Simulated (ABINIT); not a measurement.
**CsSnI3 (Pm-3m): changed settings of a GW run in ABINIT**

What do changed inputs do to GW on CsSnI3 (Pm-3m)?

Program: ABINIT 10.8.3. Level of theory: PBE and many-body steps on it, plane waves. Results are calculated unless marked as measured.

## (1) Starting point

Symmetry: Pm-3m, No. 221, cubic system. Conventional cell: a = 6.286 Å, b = 6.286 Å, c = 6.286 Å, α = 90.00°, β = 90.00°, γ = 90.00°. Nearest to Cs lie 12 I at 4.45 Å. Nearest to Sn lie 6 I at 3.14 Å. Nearest to I lie 2 Sn at 3.14 Å and 4 Cs at 4.45 Å. Farther neighbours and most contacts between anions are not listed.

The cell and positions are those that the Materials Project relaxed with its own functionals (PBE, PBE+U or r2SCAN), kept fixed. Spin-orbit coupling is left out unless a step names it.

## (2) Screening, 2×2×2 mesh, 366 bands, screening to 152.4 eV

This step: ABINIT 10.8.3; RPA screening on PBE, plane waves, norm-conserving pseudopotentials.

The RPA dielectric matrix is built and inverted for each q.

run.abi

```
acell 3*1.0 Angstrom
rprim 
  6.286228000000 0.000000000000 0.000000000000
  0.000000000000 6.286228000000 0.000000000000
  0.000000000000 0.000000000000 6.286228000000
ntypat 3
znucl 55 50 53
natom 5
typat 1 2 3 3 3
xred 
  0.500000000000 0.500000000000 0.500000000000
  0.000000000000 0.000000000000 0.000000000000
  0.500000000000 0.000000000000 0.000000000000
  0.000000000000 0.000000000000 0.500000000000
  0.000000000000 0.500000000000 0.000000000000
pp_dirpath "pseudos"
pseudos "Cs.upf, Sn.upf, I.upf"
ecut 32
ngkpt 2 2 2
nshiftk 1
shiftk 0 0 0
kptopt 1
chksymbreak 0
istwfk *1
occopt 1
irdwfk 1
optdriver 3
nband 366
ecuteps 5.6
inclvkb 2
awtr 1
symchi 1
indata_prefix "in"
outdata_prefix "out"
tmpdata_prefix "tmp"
```

Command:

```sh
> OMP_NUM_THREADS=1 mpirun -n 4 abinit run.abi > log
```

Output:

```text
.Version 10.8.3 of ABINIT. v10.8.2 released Aug 2026.

 Symmetries : space group Pm -3 m (#221); Bravais cP (primitive cubic)
[... echo of the input left out ...]
== DATASET  1 ==================================================================
-   mpi_nproc: 4, omp_nthreads: 1 (-1 if OMP is not activated)

--- !DatasetInfo
iteration_state: {dtset: 1, }
dimensions: {natom: 5, nkpt: 4, mband: 366, nsppol: 1, nspinor: 1, nspden: 1, mpw: 14592, }
cutoff_energies: {ecut:  32.0, pawecutdg:  -1.0, }
electrons: {nelect:   4.40000000E+01, charge:   0.00000000E+00, occopt:   1.00000000E+00, tsmear:   1.00000000E-02, }

 SCREENING: Calculation of the susceptibility and dielectric matrices

 Based on a program developped by R.W. Godby, V. Olevano, G. Onida, and L. Reining.
 Incorporated in ABINIT by V. Olevano, G.-M. Rignanese, and M. Torrent.
.Using double precision arithmetic ; gwpc =  8

[... cell and pseudopotentials left out ...]
--------------------------------------------------------------------------------

 ==== K-mesh for the wavefunctions ====
 Number of points in the irreducible wedge :     4
[... list of points left out ...]
 Together with 48 symmetry operations and time-reversal symmetry
 yields     8 points in the full Brillouin Zone.

 ==== Q-mesh for the screening function ====
 Number of points in the irreducible wedge :     4
[... list of points left out ...]
 Together with 48 symmetry operations and time-reversal symmetry
 yields     8 points in the full Brillouin Zone.

 setmesh: FFT mesh size selected  =    45x   45x   45
          total number of points  =        91125

 vcoul_init : cutoff-mode = AUXILIARY_FUNCTION
 q-points for optical limit:   1
     1)      0.000010    0.000020    0.000030

- screening: taking advantage of time-reversal symmetry
- Maximum band index for partially occupied states nbvw = 22
- Remaining bands to be divided among processors   nbcw = 344
- Number of bands treated by each node ~86

 Number of electrons calculated from density =   44.0000; Expected =   44.0000
 average of density, n =  0.026247
 r_s =    2.0874
 omega_plasma =   15.6278 [eV]

 calculating chi0 at frequencies [eV] :
  1    0.000000E+00    0.000000E+00
  2    0.000000E+00    1.562782E+01

--------------------------------------------------------------------------------
  q-point number  1        q = ( 0.000000, 0.000000, 0.000000) [r.l.u.]
--------------------------------------------------------------------------------
[... chi0 elements left out ...]
 For q-point:  0.000010 0.000020 0.000030
  dielectric constant = 114.8209
  dielectric constant without local fields = 142.5513

  Average fulfillment of the sum rule on Im[epsilon] for q-point    1 :     94.30  [%]
[... wings left out ...]
  q-point number  2        q = ( 0.500000, 0.000000, 0.000000) [r.l.u.]
--------------------------------------------------------------------------------
[... chi0 elements left out ...]
  Average fulfillment of the sum rule on Im[epsilon] for q-point    2 :     99.92  [%]

 [... 2 further q-points ...]
```

Run time: 3.8 min. Hardware: 4 MPI ranks of Arm Neoverse V1, shared host; peak memory 3.9 GiB; 15 min of CPU time.

This step gave:

```yaml
eps_infinity_with_local_fields_on_this_mesh_along_the_program_s_q_direction: 114.8
the_same_without_local_fields: 142.6
plasma_frequency: 15.63 eV
plane_waves_in_the_screening_matrix: 1045
```

Local fields lower ε∞ by 19 %. The value itself is an artefact of the mesh, where one narrow direct gap carries too much weight.

## (3) Base

The self-energy is evaluated for the states that the input lists, and the levels follow from it, in one-shot runs by the linearised quasiparticle equation.

This step: G0W0 on PBE, plane waves, norm-conserving pseudopotentials.

Edit run.abi of step 2 so:

```diff
@@ -26,8 +26,17 @@
 irdwfk 1
-optdriver 3
+optdriver 4
 nband 366
+gwcalctyp 0
+ecutsigx 32
+symsigma 1
+nkptgw 2
+kptgw 
+  0.5000000000 0.5000000000 0.5000000000
+  0.0000000000 0.0000000000 0.0000000000
+bdgw 
+  19 25
+  20 25
 ecuteps 5.6
-inclvkb 2
-awtr 1
-symchi 1
+irdscr 1
+ppmodel 1
 indata_prefix "in"
```

Output:

```text
.Version 10.8.3 of ABINIT. v10.8.2 released Aug 2026.

 Symmetries : space group Pm -3 m (#221); Bravais cP (primitive cubic)
[... echo of the input left out ...]
== DATASET  1 ==================================================================
-   mpi_nproc: 4, omp_nthreads: 1 (-1 if OMP is not activated)

--- !DatasetInfo
iteration_state: {dtset: 1, }
dimensions: {natom: 5, nkpt: 4, mband: 366, nsppol: 1, nspinor: 1, nspden: 1, mpw: 14592, }
cutoff_energies: {ecut:  32.0, pawecutdg:  -1.0, }
electrons: {nelect:   4.40000000E+01, charge:   0.00000000E+00, occopt:   1.00000000E+00, tsmear:   1.00000000E-02, }

 SIGMA: Calculation of the GW corrections

 Based on a program developped by R.W. Godby, V. Olevano, G. Onida, and L. Reining.
 Incorporated in ABINIT by V. Olevano, G.-M. Rignanese, and M. Torrent.
.Using double precision arithmetic ; gwpc =  8

[... cell and pseudopotentials left out ...]
--------------------------------------------------------------------------------

 ==== K-mesh for the wavefunctions ====
 Number of points in the irreducible wedge :     4
[... list of points left out ...]
 Together with 48 symmetry operations and time-reversal symmetry
 yields     8 points in the full Brillouin Zone.

 ==== Q-mesh for screening function ====
 Number of points in the irreducible wedge :     4
[... list of points left out ...]
 Together with 48 symmetry operations and time-reversal symmetry
 yields     8 points in the full Brillouin Zone.

 vcoul_init : cutoff-mode = AUXILIARY_FUNCTION
 q-points for optical limit:   1
     1)      0.000010    0.000020    0.000030
 setmesh: FFT mesh size selected  =    64x   64x   64
          total number of points  =       262144

 Number of electrons calculated from density =   44.0000; Expected =   44.0000
 average of density, n =  0.026247
 r_s =    2.0874
 omega_plasma =   15.6278 [eV]

 === KS Band Gaps ===
  >>>> For spin  1
   Minimum direct gap =   0.4710 [eV], located at k-point      :   0.5000  0.5000  0.5000
   Fundamental gap    =   0.4710 [eV], Top of valence bands at :   0.5000  0.5000  0.5000
                                       Bottom of conduction at :   0.5000  0.5000  0.5000
 SIGMA fundamental parameters:
 PLASMON POLE MODEL  1
 number of plane-waves for SigmaX                14411
 number of plane-waves for SigmaC and W           1045
 number of plane-waves for wavefunctions         14411
 number of bands                                   366
 number of independent spin polarizations            1
 number of spinorial components                      1
 number of k-points in IBZ                           4
 number of q-points in IBZ                           4
 number of symmetry operations                      48
 number of k-points in BZ                            8
 number of q-points in BZ                            8
 number of frequencies for dSigma/dE                 9
 frequency step for dSigma/dE [eV]                0.25
 number of omega for Sigma on real axis              0
 max omega for Sigma on real axis  [eV]           0.00
 zcut for avoiding poles [eV]                     0.10

 EPSILON^-1 parameters (SCR file):
 dimension of the eps^-1 matrix on file           1045
 dimension of the eps^-1 matrix used              1045
 number of plane-waves for wavefunctions         14411
 number of bands                                   366
 number of q-points in IBZ                           4
 number of frequencies                               2
 number of real frequencies                          1
 number of imag frequencies                          1

 matrix elements of self-energy operator (all in [eV])

 Perturbative Calculation

--- !SelfEnergy_ee
iteration_state: {dtset: 1, }
kpoint     : [   0.500,    0.500,    0.500, ]
spin       : 1
KS_gap     :    0.471
QP_gap     :    0.918
Delta_QP_KS:    0.447
data: !SigmaeeData |
     Band     E0 <VxcDFT>   SigX SigC(E0)      Z dSigC/dE  Sig(E)    E-E0       E
       19   0.434 -11.246 -14.014   2.039   0.764  -0.309 -11.802  -0.556  -0.122
       20   0.434 -11.246 -14.014   2.039   0.764  -0.309 -11.802  -0.556  -0.122
       21   0.434 -11.246 -14.014   2.039   0.764  -0.309 -11.802  -0.556  -0.122
       22   1.957 -12.174 -13.643   0.919   0.772  -0.295 -12.599  -0.425   1.532
       23   2.428  -9.575  -6.406  -3.140   0.778  -0.285  -9.552   0.022   2.450
       24   2.428  -9.575  -6.406  -3.140   0.778  -0.285  -9.552   0.022   2.450
[...]
--- !SelfEnergy_ee
iteration_state: {dtset: 1, }
kpoint     : [   0.000,    0.000,    0.000, ]
spin       : 1
KS_gap     :    4.306
QP_gap     :    4.868
Delta_QP_KS:    0.562
data: !SigmaeeData |
     Band     E0 <VxcDFT>   SigX SigC(E0)      Z dSigC/dE  Sig(E)    E-E0       E
[...]
23   4.321  -5.729  -2.349  -3.387   0.819  -0.222  -5.735  -0.006   4.316
       24   5.326  -6.045  -2.592  -3.333   0.817  -0.224  -5.947   0.098   5.424
       25   5.326  -6.045  -2.592  -3.333   0.817  -0.224  -5.947   0.098   5.424

== END DATASET(S) ==============================================================
================================================================================

 -outvars: echo values of variables after computation  --------
           etotal      0.0000000000E+00
            nband         366
             nkpt           4
          spgroup         221
 [... the other variables as echoed above ...]

 Calculation completed.
```

It took 4.1 min on 4 MPI ranks; peak memory 4.3 GiB; 16 min of CPU time.

Numbers from this step:

```
G0W0 gap on the points computed              : 0.9180 eV
starting gap on the mesh                     : 0.4710 eV
k of the valence top                         : 0.5, 0.5, 0.5
k of the conduction bottom                   : 0.5, 0.5, 0.5
Z at the valence top                         : 0.772
Z at the conduction bottom                   : 0.778
least direct G0W0 gap on the computed points : 0.9180 eV
```

The gap on the mesh goes from 0.47 eV to 0.92 eV, a correction of +0.45 eV.

## (4) Coulomb singularity

Edit run.abi of step 3 so:

```diff
@@ -41,2 +41,3 @@
 ppmodel 1
+gw_icutcoul 7
 indata_prefix "in"
```

Output:

```text
.Version 10.8.3 of ABINIT. v10.8.2 released Aug 2026.

 Symmetries : space group Pm -3 m (#221); Bravais cP (primitive cubic)
[... echo of the input left out ...]
== DATASET  1 ==================================================================
-   mpi_nproc: 4, omp_nthreads: 1 (-1 if OMP is not activated)

--- !DatasetInfo
iteration_state: {dtset: 1, }
dimensions: {natom: 5, nkpt: 4, mband: 366, nsppol: 1, nspinor: 1, nspden: 1, mpw: 14592, }
cutoff_energies: {ecut:  32.0, pawecutdg:  -1.0, }
electrons: {nelect:   4.40000000E+01, charge:   0.00000000E+00, occopt:   1.00000000E+00, tsmear:   1.00000000E-02, }

 SIGMA: Calculation of the GW corrections

 Based on a program developped by R.W. Godby, V. Olevano, G. Onida, and L. Reining.
 Incorporated in ABINIT by V. Olevano, G.-M. Rignanese, and M. Torrent.
.Using double precision arithmetic ; gwpc =  8

[... cell and pseudopotentials left out ...]
--------------------------------------------------------------------------------

 ==== K-mesh for the wavefunctions ====
 Number of points in the irreducible wedge :     4
[... list of points left out ...]
 Together with 48 symmetry operations and time-reversal symmetry
 yields     8 points in the full Brillouin Zone.

 ==== Q-mesh for screening function ====
 Number of points in the irreducible wedge :     4
[... list of points left out ...]
 Together with 48 symmetry operations and time-reversal symmetry
 yields     8 points in the full Brillouin Zone.

 vcoul_init : cutoff-mode = AUX_GB
 q-points for optical limit:   1
     1)      0.000010    0.000020    0.000030
 setmesh: FFT mesh size selected  =    64x   64x   64
          total number of points  =       262144

 Number of electrons calculated from density =   44.0000; Expected =   44.0000
[...]
number of omega for Sigma on real axis              0
 max omega for Sigma on real axis  [eV]           0.00
 zcut for avoiding poles [eV]                     0.10

 EPSILON^-1 parameters (SCR file):
 dimension of the eps^-1 matrix on file           1045
 dimension of the eps^-1 matrix used              1045
 number of plane-waves for wavefunctions         14411
 number of bands                                   366
 number of q-points in IBZ                           4
 number of frequencies                               2
 number of real frequencies                          1
 number of imag frequencies                          1

 matrix elements of self-energy operator (all in [eV])

 Perturbative Calculation

--- !SelfEnergy_ee
iteration_state: {dtset: 1, }
kpoint     : [   0.500,    0.500,    0.500, ]
spin       : 1
KS_gap     :    0.471
QP_gap     :    0.916
Delta_QP_KS:    0.445
data: !SigmaeeData |
     Band     E0 <VxcDFT>   SigX SigC(E0)      Z dSigC/dE  Sig(E)    E-E0       E
       19   0.434 -11.246 -14.221   2.142   0.759  -0.317 -11.878  -0.632  -0.198
       20   0.434 -11.246 -14.221   2.142   0.759  -0.317 -11.878  -0.632  -0.198
       21   0.434 -11.246 -14.221   2.142   0.759  -0.317 -11.878  -0.632  -0.198
[...]
--- !SelfEnergy_ee
iteration_state: {dtset: 1, }
kpoint     : [   0.000,    0.000,    0.000, ]
spin       : 1
KS_gap     :    4.306
QP_gap     :    4.860
Delta_QP_KS:    0.554
data: !SigmaeeData |
     Band     E0 <VxcDFT>   SigX SigC(E0)      Z dSigC/dE  Sig(E)    E-E0       E
[...]
24   5.326  -6.045  -2.592  -3.436   0.812  -0.231  -6.031   0.014   5.340
       25   5.326  -6.045  -2.592  -3.436   0.812  -0.231  -6.031   0.014   5.340

== END DATASET(S) ==============================================================
================================================================================

 -outvars: echo values of variables after computation  --------
           etotal      0.0000000000E+00
            nband         366
             nkpt           4
          spgroup         221
 [... the other variables as echoed above ...]

 Calculation completed.
```

It took 4.1 min on 4 MPI ranks; peak memory 4.3 GiB; 16 min of CPU time.

Numbers from this step:

```yaml
g0w0_gap_on_the_points_computed: 0.9160 eV
starting_gap_on_the_mesh: 0.4710 eV
k_of_the_valence_top: 0.5, 0.5, 0.5
k_of_the_conduction_bottom: 0.5, 0.5, 0.5
z_at_the_valence_top: 0.768
z_at_the_conduction_bottom: 0.774
least_direct_g0w0_gap_on_the_computed_points: 0.9160 eV
```

Against G0W0 in ABINIT (2×2×2 mesh, 366 bands, screening to 152.4 eV, Godby-Needs plasmon pole), the gap moves by −0.002 eV.

## (5) The runs together

Times are wall times on 4 MPI ranks of Arm Neoverse V1, shared host, good to a factor of about two. A run's time includes the screening step that it read.

| run | mesh | bands | screening cutoff (eV) | DFT gap (eV) | gap on the mesh (eV) | direct (eV) | ε∞ used | time |
| --- | --- | --- | --- | --- | --- | --- | --- | --- |
| base | 2×2×2 | 366 | 152.4 | 0.471 | 0.918 | 0.918 | 114.82 | 7.9 min |
| Coulomb singularity | 2×2×2 | 366 | 152.4 | 0.471 | 0.916 | 0.916 | 114.82 | 7.9 min |

## (6) Outcome

```yaml
base: 0.918 eV
coulomb_singularity: 0.916 eV
known_limits: not at the basis limit; exchange with frozen shells missing; screening runs away on this mesh; no spin-orbit coupling; coarse k mesh
```

What this shows: Coulomb singularity: −0.002 eV against base (keys changed: gw_icutcoul). Bands and cutoff are finite, so the gap is not at the basis limit. The miss can reach some tenths of an eV and take either sign; the mesh is an error of its own. In the G0W0 runs levels were corrected at 2 k points alone, so a gap called «on the mesh» is the least over those, and an edge elsewhere would be missed. The 2×2×2 mesh is coarse for this cell, which bears on the long-range parts of exchange and screening. This is the ideal cubic cell; many perovskites, halides above all, are cubic only on average, and local tilts or off-centring can widen the gap. The norm-conserving file of at least one element keeps a d shell over frozen s and p shells of the same row. Exchange with those shells is missing from the self-energy, an error of 0.3 to 0.9 eV in cases checked, whose sign depends on which edge lies on those atoms. On this mesh the RPA ε∞ passes 90, more than nearly any semiconductor shows; a coarse mesh does this where one point with a narrow direct gap carries much weight. The screening is then too strong, and the G0W0 gap should not be taken as the material's. The many-body steps are scalar-relativistic: spin-orbit coupling is not in them.

[Paths, hosts, dates, memory and timing lines, banners, echoed tables and standing remarks are left out of the program output.]

[Logs are printed without paths, hosts, clocks, repeated set-up lines and the standing remarks that a program may print on its own settings, such as how far it seeks lower states.]

[Runs of the session that timed out or met a known fault of the program may be left out.]

[Hosts, paths, dates, database ids (printed as entryN), source tags and the programs' standing remarks are cut or masked in the printed files.]

[G0W0 gaps are taken among the corrected bands and points alone; a level outside them can change the order at an edge.]

[Where the unnamed code stands beside ABINIT at settings called matched, ABINIT's density can come from a denser mesh and the files from another edition; pairs whose starting gaps differed by over 0.03 eV were left out, so agreement reads better than it is.]
